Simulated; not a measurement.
## A low-energy model for NaCoO2 (R-3m): bands, U and J

Wanted: the parameters of a Hubbard-Kanamori model for NaCoO2 (R-3m).

Program: an electronic-structure code. Level of theory: non-magnetic LDA, then constrained RPA, plane waves, PAW. Results are calculated unless marked as measured.

### 1. Set-up

The structure is trigonal, space group R-3m (No. 166). Conventional cell: a = 2.881 Å, b = 2.881 Å, c = 15.440 Å, α = 90.00°, β = 90.00°, γ = 120.00°. Nearest to Na lie 6 O at 2.30 Å. Nearest to Co lie 6 O at 1.93 Å. O has 3 Co at 1.93 Å and 3 Na at 2.30 Å nearest. Farther neighbours and most contacts between anions are not listed.

The cell and positions are those that the Materials Project relaxed with its own functionals (PBE, PBE+U or r2SCAN), kept fixed. The program's search for lower electronic states was switched off, so nothing shows that the state found is the lowest. The default PAW set here is soft_2. Its files were made with PBE.

### 2. LDA bands and orbital weights

This step: DFT, LDA, plane waves, PAW.

Contents of input.yaml:

```yaml
crystal:
  lattice:
    - [2.29227751, 4.32971318, 2.29227751]
    - [2.29227751, 2.29227751, 4.32971318]
    - [4.32971318, 2.29227751, 2.29227751]
  atoms:
    - { symbol: Na, position: [0.0, 0.0, 0.0] }
    - { symbol: Co, position: [0.5, 0.5, 0.5] }
    - { symbol: O, position: [0.23059294, 0.23059294, 0.23059294] }
    - { symbol: O, position: [0.76940706, 0.76940706, 0.76940706] }
kpoints:
  mp_grid: { grid: [10, 10, 10] }
  band_path:
    path:
      - [[0.0, 0.0, 0.0], [0.5, 0.5, 0.5], [0.81592027, 0.18407973, 0.5]]
      - [[0.5, -0.18407973, 0.18407973], [0.5, 0.0, 0.0], [0.0, 0.0, 0.0], [0.34203986, -0.34203986, 0.0]]
      - [[0.65796014, 0.0, 0.34203986], [0.5, 0.0, 0.5], [0.0, 0.0, 0.0]]
    npoints: 10
hamiltonian:
  xc: lda
scf:
  occupations: { method: gaussian, width: 0.08 }
  n_extra_bands: 19
  max_iter: 150
  lower_state_search: "off"
output:
  eigenvalues: true
  fatbands: true
  write_density: true
  write_potential: true
  elf: true
  volumetric_format: npy
```

On the command line:

```bash
> dft run input.yaml --threads 4 --pin off --max-ram 9216MiB --backend cpu --events-out ev --progress --plain --runs-dir out
```

Numbers of over 12 decimals in the logs are rounded to 6 here.

The log of the run:

```text
basis.fft_grid_basis auto: the FFT boxes are laid along the combinations [[1, -1, 0], [0, 1, 0], [0, -1, 1]] of the cell's own vectors, 2.881, 5.409 and 2.881 Å long. The dense box has 20×40×20 points. Along the cell's own vectors, as sized, it would have 40×40×40, 4.00 times as many. Of the 12 symmetry operations that the crystal satisfies within crystal.symmetry.tolerance (time reversal apart; of a slab, those that [...]
scf.n_extra_bands = 19 over 19 filled bands (N_el = 38.0): the run solves 38 bands
Engine: dft, aarch64-unknown-linux-gnu
Pseudopotentials: kind: paw
Pseudopotential: Na, paw, valence charge 9, recommended cutoff 420 eV (normal), Na.paw
Pseudopotential: Co, paw, valence charge 17, recommended cutoff 420 eV (normal), Co.paw
Pseudopotential: O, paw, valence charge 6, recommended cutoff 420 eV (normal), O.paw
Functional definition: SPW92
  exchange = slater_x
  correlation = pw_c
Crystal: 4 atoms, lattice volume = 37.004 Å³
Basis set: ecut = 420 eV, 701 PW (Γ), FFT grids on a1−a2, a2, −a2+a3
Bands: 38, of which v1, the nominal top of the filled ones, is band 19 counted from 1 (18 counted from 0)
Symmetry: 12 space group operations
Space group: R-3m (ITA 166), of the structure as read, at distance tolerance 3.3e-5 Å
k-points: 116 of 1000
Non-local potential: Na, projectors of the file, l = 0: 3, l = 1: 2, l = 2: 1
Non-local potential: Co, projectors of the file, l = 0: 3, l = 1: 2, l = 2: 3, l = 3: 1
Non-local potential: O, projectors of the file, l = 0: 2, l = 1: 2, l = 2: 1
PAW form: soft (Blöchl's): semilocal exchange-correlation on the pseudo side does not see the compensation charge
PAW frozen core: Na, regenerated for the run's functional, and the local potential with it (the file was generated under x = pbe(κ = 0.804, μ = 0.219515), c = pbe(β = 0.066725))
PAW frozen core: Co, regenerated for the run's functional, and the local potential with it (the file was generated under x = pbe(κ = 0.804, μ = 0.219515), c = pbe(β = 0.066725))
PAW frozen core: O, regenerated for the run's functional, and the local potential with it (the file was generated under x = pbe(κ = 0.804, μ = 0.219515), c = pbe(β = 0.066725))
PAW one-centre angular grid: Na, 110 points (default); XC on 64 Gauss nodes
PAW one-centre angular grid: Co, 590 points (default); XC on 64 Gauss nodes
PAW one-centre angular grid: O, 110 points (default); XC on 64 Gauss nodes
Initial density: superposition of atomic densities (neutral atoms: chi_scale 0, normalization atom), corrected by the library's trained network
Initial wavefunctions: pseudopotential atomic-orbital guess
Functional: x = slater, c = lda
SCF iter   1: F=—  HF=-7640.519286 eV  |F-HF|=—  |Δ(HF+E_count)|=         —  Δρ=2.41e-2  dr2=1.75e-1  ethr=1.77e-3  ⟨swp⟩=5.5  Hψ=18917  notcnv=0  defer=750
preconditioner: auto → none  [insulator: Δε(μ)=0.781 eV  Ē_g=27.236 eV  σ=0.080 eV  W_gap=1.00  n_scr=16 (ndim 8)  ℏωp=32.3 eV  f_vac=0.057  D(μ)=0.00/eV (n_scr^D=0)  ε∞_Penn≈2.4]
SCF iter   2: F=—  HF=-7640.543719 eV  |F-HF|=—  |Δ(HF+E_count)|=   2.44e-2  Δρ=4.41e-2  dr2=5.33e-1  ethr=4.60e-4  ⟨swp⟩=2.1  Hψ=6823  notcnv=0  defer=1530  recentre
SCF iter   3: F=—  HF=-7640.484538 eV  |F-HF|=—  |Δ(HF+E_count)|=   5.92e-2  Δρ=1.39e-2  dr2=6.21e-2  ethr=4.60e-4  ⟨swp⟩=2.0  Hψ=4554  notcnv=0  defer=1530
SCF iter   4: F=—  HF=-7640.474181 eV  |F-HF|=—  |Δ(HF+E_count)|=   1.04e-2  Δρ=2.88e-3  dr2=9.27e-4  ethr=1.64e-4  ⟨swp⟩=1.4  Hψ=5438  notcnv=0  defer=1514
SCF iter   5: F=—  HF=-7640.473943 eV  |F-HF|=—  |Δ(HF+E_count)|=   2.38e-4  Δρ=5.11e-4  dr2=2.07e-5  ethr=2.44e-6  ⟨swp⟩=2.8  Hψ=5095  notcnv=0  defer=1514
SCF iter   6: F=—  HF=-7640.473933 eV  |F-HF|=—  |Δ(HF+E_count)|=   9.48e-6  Δρ=2.14e-4  dr2=1.36e-5  ethr=5.45e-8  ⟨swp⟩=2.0  Hψ=4462  notcnv=0  defer=1514
SCF iter   7: F=—  HF=-7640.473932 eV  |F-HF|=—  |Δ(HF+E_count)|=   1.60e-6  Δρ=2.31e-5  dr2=1.83e-7  ethr=3.58e-8  ⟨swp⟩=1.2  Hψ=2902  notcnv=0  defer=1514
SCF iter   8: F=-7640.473932 eV  HF=-7640.473932 eV  |F-HF|=5.46e-9  |Δ(HF+E_count)|=   1.92e-8  Δρ=5.75e-6  dr2=7.42e-9  ethr=2.63e-10  ⟨swp⟩=8.4  Hψ=19601  notcnv=0
SCF 1 converged in 8 iterations: F = -7640.473932 eV  dr2 = 7.42e-9
  greatest PAW one-centre occupation: 1.001 electrons in one spin orbital (limit 2), on the Co atom at site 1 (counted from 0), in its partial waves of l = 1
NSCF: frozen V_eff on 73 k-points
SCF converged after 8 iterations
Free energy (F): -7640.473932 eV
Harris-Foulkes:  -7640.473932 eV  (|F-HF|=5.46e-9)
Internal energy: -7640.473932 eV  (E = F + TS)
E sigma→0 (E₀):  -7640.473932 eV
Fermi energy:    11.218782 eV
--- Per-component energies (eV) ---
  E_band       = -501.296641
  E_kinetic    = 920.960427
  E_local      = -5385.336219  (includes V_loc(G=0)·N_el)
  E_nonlocal   = 675.969890
  E_hartree    = 2161.692886
  E_xc         = -340.938490
  E_vxc        = -440.961260  (∫ρ·V_xc dr)
  E_paw        = -1987.456519  (= ΣΔE_a)
  E_vpaw       = -595.325747  (= ΣTr[D̂ρ^β])
  E_aug_tail   = 0.004828  (compensation charges beyond the density's cutoff)
  E_ewald      = -3686.123718
  E_core_change = 0.752984  (= ΣΔE_core)
  E_smearing   = -0.000000  (= −TS)
  E_closure    = 0.000000  (closes the sum)
  Σ components = -7640.473932   (vs F -7640.473932, Δ=0.00e0)
--- Band table (eV; the first three rows and the last of 116) ---
  k-point 0: bands = [... 15 lower, 8.5020, 9.6060, 9.6060, 10.5838, 12.6693, 12.6693, 14.5173, 18.6510, ... 15 higher]
  k-point 1: bands = [... 15 lower, 8.3390, 9.7831, 9.8876, 10.6235, 12.3979, 12.6035, 14.9568, 19.0733, ... 15 higher]
  k-point 2: bands = [... 15 lower, 8.3899, 9.8850, 10.2430, 10.6882, 11.9167, 12.4885, 15.9964, 19.8406, ... 15 higher]
  k-point 115: bands = [... 15 lower, 8.4356, 9.6095, 9.6095, 10.7127, 12.7182, 12.7182, 16.2378, 17.6639, ... 15 higher]
```

It took 2.8 s on 4 threads of Arm Neoverse V2, shared host; peak memory 0.41 GiB.

The column dr2 measures how far the density is from self-consistency, as an energy; F and HF (Harris–Foulkes) agree once it is small.

This step gave:

```
filled bands         : 19
gap                  : 0.8060 eV
valence top at       : k = (0.300, 0.300, -0.500)
conduction bottom at : k = (0.200, 0.200, -0.500)
least direct gap     : 0.9161 eV
```

The gap is indirect, with the least direct gap 0.11 eV higher.

Electronic bands along the path, in eV, zero at the Fermi level:

```csv
point,band 16,band 17,band 18,band 19,band 20,band 21,band 22,band 23
Γ,-2.72,-1.61,-1.61,-0.64,1.45,1.45,3.30,7.43
halfway,-2.75,-1.61,-1.61,-0.55,1.48,1.48,4.00,7.17
T,-2.78,-1.61,-1.61,-0.51,1.50,1.50,5.02,6.45
halfway,-3.17,-1.21,-0.90,-0.55,0.54,1.07,6.07,8.87
H2,-4.41,-1.35,-0.73,-0.66,0.87,0.93,8.12,8.71
jump to H0,-4.41,-1.35,-0.73,-0.66,0.87,0.93,8.12,8.71
halfway,-4.29,-1.31,-0.88,-0.66,0.94,0.98,8.20,8.55
L,-4.13,-1.51,-1.03,-0.73,0.95,1.37,8.06,8.25
halfway,-2.96,-1.33,-0.89,-0.52,0.58,1.24,5.38,8.85
Γ,-2.72,-1.61,-1.61,-0.64,1.45,1.45,3.30,7.43
halfway,-3.12,-1.17,-0.72,-0.65,0.85,0.86,5.81,9.27
S0,-4.48,-1.35,-0.70,-0.67,0.87,0.92,8.23,8.63
jump to S2,-4.48,-1.35,-0.70,-0.67,0.87,0.92,8.23,8.63
halfway,-3.94,-1.40,-0.93,-0.71,1.03,1.09,7.25,8.68
F,-3.79,-1.64,-1.03,-0.75,1.09,1.38,6.66,8.51
halfway,-3.03,-1.35,-0.90,-0.58,0.77,1.27,5.21,9.10
Γ,-2.72,-1.61,-1.61,-0.64,1.45,1.45,3.30,7.43
```

Of the projections kept (Co 3d, O 2p), the largest for each band there; the rest of the weight can lie on other orbitals:

```csv
point,band 16,band 17,band 18,band 19,band 20,band 21,band 22,band 23
Γ,O 2p 0.99,Co 3d 0.99,Co 3d 0.99,Co 3d 0.80,Co 3d 0.53,Co 3d 0.53,O 2p 0.02,O 2p 0.01
T,O 2p 0.99,Co 3d 1.00,Co 3d 1.00,Co 3d 0.75,Co 3d 0.53,Co 3d 0.53,O 2p 0.25,O 2p 0.07
H2,O 2p 0.85,Co 3d 0.97,Co 3d 0.85,Co 3d 0.82,Co 3d 0.63,Co 3d 0.63,O 2p 0.02,O 2p 0.02
H0,O 2p 0.85,Co 3d 0.97,Co 3d 0.85,Co 3d 0.82,Co 3d 0.63,Co 3d 0.63,O 2p 0.02,O 2p 0.02
L,O 2p 0.95,Co 3d 0.90,Co 3d 1.00,Co 3d 0.88,Co 3d 0.63,Co 3d 0.56,O 2p 0.05,O 2p 0.03
Γ,O 2p 0.99,Co 3d 0.99,Co 3d 0.99,Co 3d 0.80,Co 3d 0.53,Co 3d 0.53,O 2p 0.02,O 2p 0.01
```

Electrostatic potential energy in the ac plane of the conventional cell at fractional y = 0.000, with atoms of Na and Co and O within 0.2 Å of it. With pseudopotentials it is smooth inside the atoms' cores, unlike the true potential.

Ten even steps from '_' (-45 eV) to '@' (14 eV), each cell a mean:
```
::::++##@@@@@@@@@@@@%%##==::
@@@@@@@@@@@@@@@@@@@@@@@@@@@@
@@@@@@@@@@@@@@@@@@@@@@@@@@@@
@@@@@@@@@@%%######%%@@@@@@@@
++**##%%@@%%%%##%%%%@@%%##++
__..--**@@@@@@@@@@@@@@++--..
####%%@@@@@@@@@@@@@@@@@@%%##
@@@@@@@@@@@@%%%%%%@@@@@@@@@@
@@@@@@@@@@@@@@@@@@@@@@@@@@@@
@@@@@@@@@@@@@@@@@@@@@@@@@@@@
**####%%@@@@@@@@@@@@@@%%##**
____..==##@@@@@@@@%%**--____
__..::++##@@@@@@@@@@##==::..
%%%%@@@@@@@@@@@@@@@@@@@@%%%%
@@@@@@@@@@@@@@@@@@@@@@@@@@@@
@@@@@@@@@@@@%%%%%%@@@@@@@@@@
@@@@@@@@@@@@@@%%@@@@@@@@@@@@
++++##@@@@@@@@@@@@@@@@%%**++
__..--**@@@@@@@@@@@@@@**--..
####%%@@%%%%######%%@@@@%%##
@@@@@@@@@@%%%%##%%%%@@@@@@@@
@@@@@@@@@@@@@@@@@@@@@@@@@@@@
%%%%@@@@@@@@@@@@@@@@@@@@%%%%
____--**%%@@@@@@@@@@%%**::__
```
Columns run along a (2.9 Å; values clipped at the 3rd and 97th percentile), rows up along c (15.4 Å), edges of the conventional cell, whose origin can differ from the input's. Atoms in or near the plane, at fractional coordinates: Na at (0.00, 0.00), Co at (0.00, 0.50), O at (0.00, 0.23), O at (0.00, 0.77).

ELF in the ac plane of the conventional cell at fractional y = 0.000, with atoms of Na and Co and O within 0.2 Å of it. It is the smooth field of the valence electrons, not physical close to the nuclei.

Values, 24 rows by 14 columns, each cell a mean:
```
0.45 0.48 0.47 0.31 0.11 0.06 0.10 0.13 0.09 0.06 0.15 0.37 0.48 0.47
0.10 0.09 0.07 0.11 0.22 0.37 0.49 0.53 0.48 0.35 0.18 0.09 0.08 0.09
0.03 0.04 0.09 0.18 0.32 0.43 0.52 0.55 0.51 0.42 0.28 0.15 0.08 0.04
0.17 0.16 0.14 0.13 0.15 0.17 0.21 0.22 0.20 0.17 0.14 0.13 0.15 0.17
0.64 0.66 0.63 0.48 0.28 0.17 0.17 0.19 0.17 0.17 0.32 0.53 0.64 0.66
0.53 0.63 0.77 0.78 0.58 0.30 0.14 0.10 0.16 0.35 0.65 0.79 0.75 0.60
0.80 0.79 0.73 0.56 0.33 0.14 0.06 0.04 0.07 0.17 0.39 0.61 0.74 0.80
0.32 0.27 0.18 0.08 0.05 0.09 0.16 0.18 0.15 0.08 0.05 0.10 0.19 0.28
0.03 0.03 0.03 0.03 0.06 0.09 0.13 0.14 0.12 0.09 0.05 0.03 0.03 0.03
0.09 0.09 0.10 0.16 0.26 0.34 0.39 0.41 0.39 0.33 0.23 0.14 0.10 0.09
0.30 0.24 0.17 0.18 0.30 0.44 0.55 0.58 0.53 0.42 0.27 0.17 0.18 0.26
0.85 0.76 0.54 0.28 0.17 0.17 0.20 0.21 0.20 0.16 0.18 0.34 0.59 0.79
0.72 0.62 0.42 0.23 0.18 0.23 0.29 0.31 0.28 0.21 0.18 0.26 0.46 0.65
0.21 0.18 0.15 0.19 0.34 0.48 0.58 0.60 0.56 0.46 0.30 0.17 0.15 0.19
0.07 0.07 0.08 0.12 0.19 0.24 0.28 0.29 0.27 0.23 0.17 0.11 0.08 0.07
0.05 0.04 0.03 0.03 0.05 0.10 0.16 0.18 0.15 0.09 0.04 0.02 0.03 0.04
0.49 0.43 0.32 0.16 0.07 0.07 0.11 0.13 0.11 0.07 0.09 0.19 0.34 0.45
0.79 0.80 0.79 0.68 0.45 0.21 0.08 0.05 0.09 0.25 0.51 0.72 0.79 0.80
0.51 0.63 0.76 0.75 0.54 0.27 0.14 0.12 0.16 0.31 0.61 0.77 0.74 0.59
0.57 0.56 0.49 0.34 0.19 0.15 0.18 0.21 0.17 0.15 0.22 0.38 0.51 0.56
0.09 0.09 0.10 0.13 0.18 0.22 0.26 0.27 0.25 0.21 0.16 0.12 0.10 0.09
0.03 0.04 0.08 0.19 0.34 0.48 0.57 0.60 0.56 0.46 0.30 0.15 0.07 0.03
0.22 0.19 0.13 0.10 0.15 0.28 0.39 0.44 0.37 0.25 0.12 0.10 0.15 0.20
0.37 0.47 0.54 0.42 0.16 0.04 0.05 0.06 0.04 0.05 0.22 0.47 0.54 0.45
```
Columns run along a (2.9 Å), rows up along c (15.4 Å), edges of the conventional cell, whose origin can differ from the input's. Atoms in or near the plane, at fractional coordinates: Na at (0.00, 0.00), Co at (0.00, 0.50), O at (0.00, 0.23), O at (0.00, 0.77).

(Part 1 of 3 ends here.)

[Paths, hosts, dates, memory and timing lines, banners, echoed tables and standing remarks are left out of the program output.]

[Logs are printed without paths, hosts, clocks, repeated set-up lines and the standing remarks that a program may print on its own settings, such as how far it seeks lower states.]

[Runs of the session that timed out or met a known fault of the program may be left out.]

[Hosts, paths, dates, database ids (printed as entryN), source tags and the programs' standing remarks are cut or masked in the printed files.]
